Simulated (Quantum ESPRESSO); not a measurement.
# Calculated records

```cif
data_bas
_symmetry_space_group_name_H-M 'F-43m'
_symmetry_Int_Tables_number 216
_cell_length_a 4.7481
_cell_length_b 4.7481
_cell_length_c 4.7481
_cell_angle_alpha 90.000
_cell_angle_beta 90.000
_cell_angle_gamma 90.000
_cell_volume 107.04
loop_
_atom_site_label
_atom_site_type_symbol
_atom_site_symmetry_multiplicity
_atom_site_Wyckoff_symbol
_atom_site_fract_x
_atom_site_fract_y
_atom_site_fract_z
_atom_site_occupancy
B1 B 4 a 0.00000 0.00000 0.00000 1
As1 As 4 d 0.25000 0.25000 0.75000 1
_calc_subject 'BAs (F-43m): zone-centre phonons'
_calc_method 'DFT LDA, scalar-relativistic, plane waves, GBRV ultrasoft pseudopotentials'
_calc_program 'Quantum ESPRESSO 7.5'
_calc_settings_of_one_run 'cutoff 40 Ry, 8×8×8 k-mesh, fixed occupations, response threshold 1.00e-18, field response on, q point (0, 0, 0)'
_calc_notes 'The field response is not converged in its k mesh. ε∞, the Born charges and what follows from them are probably not converged in the k mesh. Left out of this account: LDA with PseudoDojo NC, since its relaxed cell still carried stress; PBE with GBRV ultrasoft, since it is gradient-corrected and no frozen-mode check or second program bears its response out. What is said of the levels holds for those shown. These are harmonic frequencies at zero temperature: anharmonic shifts and linewidths and thermal expansion are left out.'
_calc_space_group_after_relaxation 'F-43m'
_calc_volume_per_atom '13.4 Å³'
_calc_gap_on_the_k_mesh '1.12 eV'
_calc_highest_optical_zone_centre_mode_no_lo_to_term '702.2 cm⁻¹'
_calc_highest_mode_moved_by_the_lo_to_term_probably_not_converged_in_the_k_mesh '706.0 cm⁻¹'
_calc_mean_high_frequency_dielectric_constant_probably_not_converged_in_the_k_mesh '10.1'
_calc_largest_born_charge_in_size_third_of_the_trace_probably_not_converged_in_the_k_mesh '0.569 e'
_calc_mean_static_dielectric_constant_probably_not_converged_in_the_k_mesh '10.2'
_calc_imaginary_optical_modes_at_the_zone_centre_no_q_mesh_in_this_session 'none'
```

Wall times in the study that this comes from, which may hold more runs than are used here (LDA, BAs, 2 atoms, cutoff 40 Ry), on shared hosts:

| program | run | k-mesh | hardware | runs | wall time |
| --- | --- | --- | --- | --- | --- |
| Quantum ESPRESSO's pw.x | SCF | 6×6×6 | 4 MPI ranks of Arm Neoverse V2 | 1 | 1.2 s |
| Quantum ESPRESSO's pw.x | cell relaxation | 8×8×8 | 4 MPI ranks of Arm Neoverse V2 | 1 | 4.8 s |
| Quantum ESPRESSO's pw.x | SCF | 8×8×8 | 4 MPI ranks of Arm Neoverse V2 | 1 | 1.8 s |
| Quantum ESPRESSO's ph.x | phonons by linear response | 8×8×8 | 4 MPI ranks of Arm Neoverse V2 | 1 | 12 s |
| Quantum ESPRESSO's dynmat.x | zone-centre modes, IR and Raman | 8×8×8 | 1 thread of Arm Neoverse V2 | 2 | 0.47 s each |

Each time is that of one step. Some steps read the files of earlier runs, which need not all be listed here.

[Host names and launcher messages were left out of these logs when they were recorded.]

[Logs are printed without paths, hosts, clocks, repeated set-up lines and the standing remarks that a program may print on its own settings, such as how far it seeks lower states.]

[Hosts, paths, dates, database ids (printed as entryN), source tags and the programs' standing remarks are cut or masked in the printed files.]
